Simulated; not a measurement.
# How TiC (Fm-3m) expands on warming, part 3 of 4

Wanted: α(T), C_P(T) and B(T) of TiC in the quasi-harmonic approximation.

Experimental results on record:
- heat capacity C_P per formula unit 33.9 J/mol/K near room temperature (given in “High-Throughput Prediction of Finite-Temperature Properties using the Quasi-Harmonic Approximation”, 2016, arXiv:1603.06924)

DFT PBEsol, scalar-relativistic, plane waves, PAW.

So far, isothermal bulk modulus at 298 K (GPa): step 5 (the quasi-harmonic study, cutoff 487.2 eV, k-mesh 16×16×16) 257.

The database entry behind the starting cell differs from later determinations by our own check (0.1 to 0.3 % short, probably kX units), so it need not match the best structure at ambient conditions.

## (6) Phonons on strained cells, k-mesh 12×12×12, q-mesh 4×4×4

The study relaxes the crystal at several strains, solves the phonons on some of them and minimises the free energy at each temperature (static energy, vibrations, the electrons in a metal, and PV under a set pressure); the q-mesh sets how far the force constants reach.

Input file input.yaml:

```yaml
crystal:
  lattice:
    - [0.0, 2.146623836, 2.146623836]
    - [2.146623836, 0.0, 2.146623836]
    - [2.146623836, 2.146623836, 0.0]
  atoms:
    - { symbol: Ti, position: [0.0, 0.0, 0.0] }
    - { symbol: C, position: [0.5, 0.5, 0.5] }
kpoints:
  mp_grid: { grid: [12, 12, 12] }
hamiltonian:
  xc: pbesol
scf:
  occupations: { method: methfessel_paxton, width: 0.2 }
  lower_state_search: "off"
output:
  eigenvalues: true
phonons:
  method: dfpt
  qmesh: [4, 4, 4]
  temperatures: { t_max: 1200.0, t_step: 50 }
  thermal_expansion: {}
```

Started as:

```bash
$ dft run input.yaml --threads 8 --pin off --max-ram 16384MiB --backend cpu --events-out ev --progress --plain --runs-dir out
```

Numbers of over 12 decimals in the logs are rounded to 6 here.

The program printed:

```text
[...]
Crystal: 2 atoms, lattice volume = 19.783 Å³
Basis set: ecut = 487.2 eV, 531 PW (Γ), exchange–correlation on 48×48×48 points (8 copies of the dense FFT grid, shifted against one another)
Bands: 12, of which v1, the nominal top of the filled ones, is band 8 counted from 1 (7 counted from 0)
Symmetry: 48 space group operations
[...]
k-points: 72 of 1728
[...]
SCF iter   1: F=—  HF=-2722.428513 eV  |F-HF|=—  |Δ(HF+E_count)|=         —  Δρ=1.03e-2  dr2=2.37e-2  ethr=1.77e-3  ⟨swp⟩=4.4  Hψ=4265  notcnv=0
[...]
SCF iter   7: F=-2722.422637 eV  HF=-2722.422637 eV  |F-HF|=0.00e0  |Δ(HF+E_count)|=  1.36e-12  S|Δr|=    0.00e0  Δρ=4.92e-8  dr2=1.80e-13  ethr=1.00e-12  ⟨swp⟩=4.8  Hψ=3033  notcnv=0
[...]
SCF 1 converged in 7 iterations: F = -2722.422637 eV  dr2 = 1.80e-13
[...]
relax step   1: F+E_penalty+E_count = -2722.42263745 eV  Δ(F+E_penalty+E_count) = +0.000e0 eV  max|allowed force component| = 1.709e-30 eV/Å  Δτ_max = 0.0000 Å  (7 SCF iters, accepted)
SCF converged after 7 iterations
[...]
Free energy (F): -2722.422637 eV
[...]
Internal energy: -2722.422686 eV  (E = F + TS)
E sigma→0 (E₀):  -2722.422650 eV
Entropy (-TS):   0.000048 eV (0.024 meV/atom)
Fermi energy:    15.071523 eV
[...]
--- Stress (GPa, compression-positive) ---
       -0.016766       0.000000      -0.000000
        0.000000      -0.016766       0.000000
        0.000000       0.000000      -0.016766
  P = ⅓ Tr σ = -0.0168 GPa (-0.168 kbar)
--- Band table (eV; the first three rows and the last of 72) ---
  k-point 0: bands = [... 4 lower, 2.5442, 15.7179, 15.7179, 15.7179, 16.7753, 16.7753, 16.7753, 16.8362]
  k-point 1: bands = [... 4 lower, 2.7081, 14.9981, 15.2908, 15.2908, 16.0676, 16.0676, 17.1380, 18.2109]
  k-point 2: bands = [... 4 lower, 3.1810, 13.6887, 14.2143, 14.2143, 16.3490, 16.3490, 17.5637, 19.6863]
  k-point 71: bands = [... 4 lower, 5.5115, 11.8275, 11.8275, 12.2712, 17.9289, 17.9289, 18.7157, 20.4489]
── thermal expansion: 3 new cells, 3 in all ──
thermal expansion: relaxation of cell 2
thermal expansion: relaxation of cell 3
── thermal expansion: 2 new cells, 5 in all ──
thermal expansion: relaxation of cell 4
thermal expansion: electrons of cell 4
thermal expansion: phonons of cell 4
thermal expansion: relaxation of cell 5
thermal expansion: electrons of cell 1
thermal expansion: electrons of cell 2
thermal expansion: electrons of cell 3
thermal expansion: electrons of cell 5
thermal expansion: phonons of cell 5
── thermal expansion: 5 new cells, 10 in all ──
thermal expansion: relaxation of cell 6
thermal expansion: relaxation of cell 7
thermal expansion: relaxation of cell 8
thermal expansion: relaxation of cell 9
thermal expansion: relaxation of cell 10
thermal expansion: electrons of cell 6
thermal expansion: electrons of cell 7
thermal expansion: electrons of cell 8
thermal expansion: electrons of cell 9
thermal expansion: electrons of cell 10
thermal expansion: phonons of cell 6
thermal expansion: phonons of cell 7
--- Relaxed structure (1 steps of the walk, 1 accepted, 0 SCFs on fresh bases) ---
  F+E_penalty+E_count = -2722.42263745 eV   max|allowed force component| = 1.709e-30 eV/Å
  atoms:
    - { symbol: Ti, position: [0.0, 0.0, 0.0] }
    - { symbol: C, position: [0.5, 0.5, 0.5] }
--- Thermal expansion: 10 cells in 3 rounds, 0 GPa ---
  no lower state was looked for at cell 4: scf.lower_state_search: off
  without vibrations: a 3.03571, b 3.03571, c 3.03571 Å, V 19.7819 Å³, B 267.43 GPa
  at 0 K: a 3.04343, b 3.04343, c 3.04343 Å, V 19.9331 Å³, B 261.66 GPa
  zero-point expansion: a +0.254, b +0.254, c +0.254, V +0.765 %
[...]
0.00    3.04343    3.04343    3.04343    19.9331 |    0.00    0.00    0.00    0.00 |    8.03 |     0.000     0.000 |   261.66   261.66
   150.00    3.04384    3.04384    3.04384    19.9413 |    2.77    2.77    2.77    8.31 |   13.42 |    16.054    16.021 |   260.72   261.24
   298.15    3.04586    3.04586    3.04586    19.9810 |    5.80    5.80    5.80   17.39 |       - |    34.409    34.130 |   257.30   259.40
   400.00    3.04784    3.04784    3.04784    20.0198 |    6.83    6.83    6.83   20.48 |   19.09 |    40.598    40.083 |   254.42   257.68
   550.00    3.05118    3.05118    3.05118    20.0857 |    7.68    7.68    7.68   23.05 |   20.81 |    45.400    44.516 |   249.88   254.84
   700.00    3.05482    3.05482    3.05482    20.1578 |    8.21    8.21    8.21   24.64 |   22.02 |    48.002    46.737 |   245.13   251.76
   850.00    3.05868    3.05868    3.05868    20.2343 |    8.61    8.61    8.61   25.84 |   22.98 |    49.686    48.025 |   240.23   248.54
  1000.00    3.06272    3.06272    3.06272    20.3145 |    8.96    8.96    8.96   26.88 |   23.78 |    50.947    48.869 |   235.18   245.18
  1150.00    3.06691    3.06691    3.06691    20.3981 |    9.29    9.29    9.29   27.86 |   24.51 |    52.006    49.484 |   230.00   241.72
  1200.00    3.06835    3.06835    3.06835    20.4267 |    9.40    9.40    9.40   28.19 |   24.73 |    52.335    49.658 |   228.24   240.54
[...]
vibrations' free energy: its fit passes through its cells
[...]
free energies summed between the sampled wave vectors
[...]
```

The job ended after 5.7 min (8 threads of Arm Neoverse V1, shared host; peak memory 1.6 GiB).

Numbers from this step:

```yaml
pressure: -0.01677 GPa
volume_expansion_coefficient_at_298_k: 17.39 1e-6/K
c_p_at_298_k: 17.20 J/mol-atom/K
entropy_at_298_k: 12.34 J/mol-atom/K
isothermal_bulk_modulus_at_298_k: 257.3 GPa
grueneisen_parameter_at_298_k: 1.577
volume_at_298_k: 9.991 Å³/atom
principal_linear_expansion_coefficients_at_298_k: 5.795, 5.795, 5.795 1e-6/K
```

Strained cells of the study; zero-point energy where phonons were solved; the pressures are stresses at a fixed cutoff and can carry an offset from the finite basis. Expansion cells, by row:

```
cell  |a| (Å)  |b| (Å)  |c| (Å)  V (Å³/atom)  E - E_lowest (meV/atom)  pressure, compression positive (GPa)  gap (eV)  zero-point energy (meV/atom)
   1    3.036    3.036    3.036        9.892                        0                                -0.054         -                             -
   2     3.06     3.06     3.06        10.13                    4.671                                -6.146         -                             -
   3    3.012    3.012    3.012        9.658                    4.769                                  6.65         -                             -
   4    3.036    3.036    3.036        9.893                    0.001                                -0.087         -                         84.71
   5    3.051    3.051    3.051        10.04                    1.876                                -3.967         -                         82.84
   6    3.065    3.065    3.065        10.18                    6.666                                -7.279         -                         81.16
   7    3.079    3.079    3.079        10.32                    14.79                                -10.57         -                         79.38
   8    3.006    3.006    3.006        9.601                    7.447                                 8.403         -                             -
   9    3.021    3.021    3.021        9.746                    1.823                                 4.033         -                             -
  10    3.102    3.102    3.102        10.55                    32.71                                -15.15         -                             -
```

Quasi-harmonic; a, b, c are the run's own cell vectors. Expansion, by row:

```
T (K)  a (Å)  b (Å)  c (Å)  alpha (deg)  beta (deg)  gamma (deg)  cell volume (Å³/cell)  alpha_a (1e-6/K)  alpha_b (1e-6/K)  alpha_c (1e-6/K)  alpha_V (1e-6/K)  C_P (J/mol-atom/K)  C_V (J/mol-atom/K)  S (J/mol-atom/K)  B_T (GPa)  B_S (GPa)  Grueneisen  extrapolation  fit error (1e-6/K)
    0  3.043  3.043  3.043           60          60           60                  19.93                 0                 0                 0                 0                   0                   0                 0      261.7      261.7           -              0                   0
   50  3.043  3.043  3.043           60          60           60                  19.93              0.15              0.15              0.15              0.46               0.471               0.471             0.136      261.6      261.7       1.517              0                   0
  100  3.044  3.044  3.044           60          60           60                  19.94               1.3               1.3               1.3               3.9               3.735               3.733             1.324      261.4      261.6       1.639              0                   0
  150  3.044  3.044  3.044           60          60           60                  19.94              2.77              2.77              2.77              8.31               8.027               8.011             3.649      260.7      261.2       1.624              0                   0
  200  3.044  3.044  3.044           60          60           60                  19.95              4.06              4.06              4.06             12.17                11.9               11.85             6.506      259.7      260.8       1.602              0                   0
  250  3.045  3.045  3.045           60          60           60                  19.97              5.06              5.06              5.06             15.19               14.97               14.88             9.506      258.6      260.1       1.587              0                   0
298.1  3.046  3.046  3.046           60          60           60                  19.98               5.8               5.8               5.8             17.39                17.2               17.07             12.34      257.3      259.4       1.577              0                   0
  300  3.046  3.046  3.046           60          60           60                  19.98              5.82              5.82              5.82             17.46               17.28               17.14             12.45      257.2      259.4       1.577              0                   0
  350  3.047  3.047  3.047           60          60           60                     20              6.39              6.39              6.39             19.17                  19                18.8             15.25      255.9      258.6       1.571              0                   0
  400  3.048  3.048  3.048           60          60           60                  20.02              6.83              6.83              6.83             20.48                20.3               20.04             17.88      254.4      257.7       1.567              0                   0
  450  3.049  3.049  3.049           60          60           60                  20.04              7.17              7.17              7.17             21.52                21.3               20.98             20.33      252.9      256.8       1.566              0                0.01
  500   3.05   3.05   3.05           60          60           60                  20.06              7.45              7.45              7.45             22.35               22.07                21.7             22.61      251.4      255.8       1.565              0                0.01
  550  3.051  3.051  3.051           60          60           60                  20.09              7.68              7.68              7.68             23.05                22.7               22.26             24.75      249.9      254.8       1.565              0                0.01
  600  3.052  3.052  3.052           60          60           60                  20.11              7.88              7.88              7.88             23.65               23.21               22.71             26.74      248.3      253.8       1.566              0                0.01
  650  3.054  3.054  3.054           60          60           60                  20.13              8.06              8.06              8.06             24.17               23.64               23.07             28.62      246.7      252.8       1.567              0                0.01
  700  3.055  3.055  3.055           60          60           60                  20.16              8.21              8.21              8.21             24.64                  24               23.37             30.38      245.1      251.8       1.569              0                0.01
  750  3.056  3.056  3.056           60          60           60                  20.18              8.36              8.36              8.36             25.07               24.32               23.62             32.05      243.5      250.7       1.571              0                0.01
  800  3.057  3.057  3.057           60          60           60                  20.21              8.49              8.49              8.49             25.46               24.59               23.83             33.63      241.9      249.6       1.573              0                0.01
  850  3.059  3.059  3.059           60          60           60                  20.23              8.61              8.61              8.61             25.84               24.84               24.01             35.13      240.2      248.5       1.575              0                0.01
  900   3.06   3.06   3.06           60          60           60                  20.26              8.73              8.73              8.73             26.19               25.07               24.17             36.55      238.6      247.4       1.577              0                0.01
  950  3.061  3.061  3.061           60          60           60                  20.29              8.85              8.85              8.85             26.54               25.28               24.31             37.92      236.9      246.3        1.58              0                0.01
 1000  3.063  3.063  3.063           60          60           60                  20.31              8.96              8.96              8.96             26.88               25.47               24.43             39.22      235.2      245.2       1.582              0                0.01
 1050  3.064  3.064  3.064           60          60           60                  20.34              9.07              9.07              9.07             27.21               25.66               24.55             40.47      233.5        244       1.585              0                0.01
 1100  3.066  3.066  3.066           60          60           60                  20.37              9.18              9.18              9.18             27.54               25.83               24.65             41.66      231.7      242.9       1.588              0                0.01
 1150  3.067  3.067  3.067           60          60           60                   20.4              9.29              9.29              9.29             27.86                  26               24.74             42.81        230      241.7       1.591              0                0.01
 1200  3.068  3.068  3.068           60          60           60                  20.43               9.4               9.4               9.4             28.19               26.17               24.83             43.92      228.2      240.5       1.594              0                0.02
```

Expansion coefficient against temperature; values in 1e-6/K:

```
temperature (K)  volume  principal 1
              0       0            0
             50    0.46         0.15
            100     3.9          1.3
            150    8.31         2.77
            200    12.2         4.06
            250    15.2         5.06
            298    17.4          5.8
            300    17.5         5.82
            350    19.2         6.39
            400    20.5         6.83
            450    21.5         7.17
            500    22.4         7.45
            550    23.1         7.68
            600    23.6         7.88
            650    24.2         8.06
            700    24.6         8.21
            750    25.1         8.36
            800    25.5         8.49
            850    25.8         8.61
            900    26.2         8.73
            950    26.5         8.85
           1000    26.9         8.96
           1050    27.2         9.07
           1100    27.5         9.18
           1150    27.9         9.29
           1200    28.2          9.4
```

Changing the q-mesh (2×2×2 → 4×4×4) and the k-mesh (16×16×16 → 12×12×12) takes the volume expansion at 298 K from 17.9 to 17.4 × 10⁻⁶/K and B_T from 257 to 257 GPa.

## (7) A new level, relaxed again

The functional, the potentials or the cutoff change, so the crystal is relaxed again at the new setting.

input.yaml, the sections that differ from step 6:

```yaml
kpoints:
  mp_grid: { grid: [16, 16, 16] }
output:
  forces: true
  stress: true
  eigenvalues: true
basis:
  ecutwfc: 320.0
relax:
  adjacent_minimum: "off"
  f_tol: 0.001
  max_steps: 60
  cell: { stress_tol: 0.01 }
# crystal, hamiltonian, scf: as in step 6
# phonons: removed
```

The program printed:

```text
Warning: basis.ecutwfc = 320 eV is below the records' recommended 420 eV, and the density's cutoff is lower with it unless basis.ecutrho_ratio is high enough to keep the records' density cutoff: compare with a run at a higher cutoff
[...]
Crystal: 2 atoms, lattice volume = 19.783 Å³
[...]
k-point 144: bands = [... 4 lower, 5.4273, 11.7588, 11.7588, 12.2016, 17.8357, 17.8357, 18.6189, 20.3177]
--- Relaxed structure (6 steps of the walk, 6 accepted, 3 SCFs on fresh bases) ---
[...]
cell:  # Å, volume = 19.8680 Å³
    - [0, 2.149685, 2.149685]
    - [2.149685, 0, 2.149685]
    - [2.149685, 2.149685, 0]
  atoms:
    - { symbol: Ti, position: [0, 0, 0] }
    - { symbol: C, position: [0.5, 0.5, 0.5] }
[key lines of the parts left out:]
SCF converged after 3 iterations
Free energy (F): -2722.286424 eV
Fermi energy:    14.963709 eV
P = ⅓ Tr σ = 0.0022 GPa (0.022 kbar)
```

The job ended after 2.9 s (8 threads; peak memory 0.34 GiB; 16 s of CPU time).

Step by step:

```
step  energy less that of the first step (eV)  largest force component (eV/Å)  pressure (GPa)  volume (Å³)
   1                                   0.0000                          0.0000            1.14        19.78
   2                                   0.0040                          0.0000           -0.03        19.86
   3                                   0.0039                          0.0000            0.00        19.85
  4*                                  -0.0003                          0.0000            0.19        19.85
   5                                   0.0004                          0.0000            0.01        19.87
   6                                   0.0005                          0.0000            0.00        19.87
  7*                                  -0.0006                          0.0000            0.01        19.87
   8                                  -0.0006                          0.0000            0.00        19.87
  9*                                  -0.0006                          0.0000            0.00        19.87
```

Relaxation steps marked * repeat the geometry before them on a plane-wave basis chosen anew for their cell, so energy and pressure can jump there.

Forces are held to the 48 operations that the run works with; a distortion that breaks them can't arise in this run.

```
conventional cell, symmetrised  before  after  change
                         a (Å)   4.293  4.299  +0.1 %
                         b (Å)   4.293  4.299  +0.1 %
                         c (Å)   4.293  4.299  +0.1 %
              volume (Å³/atom)    9.89   9.93  +0.4 %
```

The relaxed structure:

```
Ti C
1.0
     0.00000    2.14969    2.14969
     2.14969    0.00000    2.14969
     2.14969    2.14969    0.00000
Ti C
1 1
Direct
  0.00000 0.00000 0.00000
  0.50000 0.50000 0.50000
```

This step gave:

| Item | Value |
| --- | --- |
| pressure | 0.002159 GPa |
| volume per atom | 9.934 Å³/atom |

The residual pressure is 0.0022 GPa, small enough for phonons.

(Part 3 of 4 ends here.)

[Logs are printed without paths, hosts, clocks, repeated set-up lines and the standing remarks that a program may print on its own settings, such as how far it seeks lower states.]

[Hosts, paths, dates, database ids (printed as entryN), source tags and the programs' standing remarks are cut or masked in the printed files.]

[A step with changed settings may run another functional than the one named; its input shows which.]
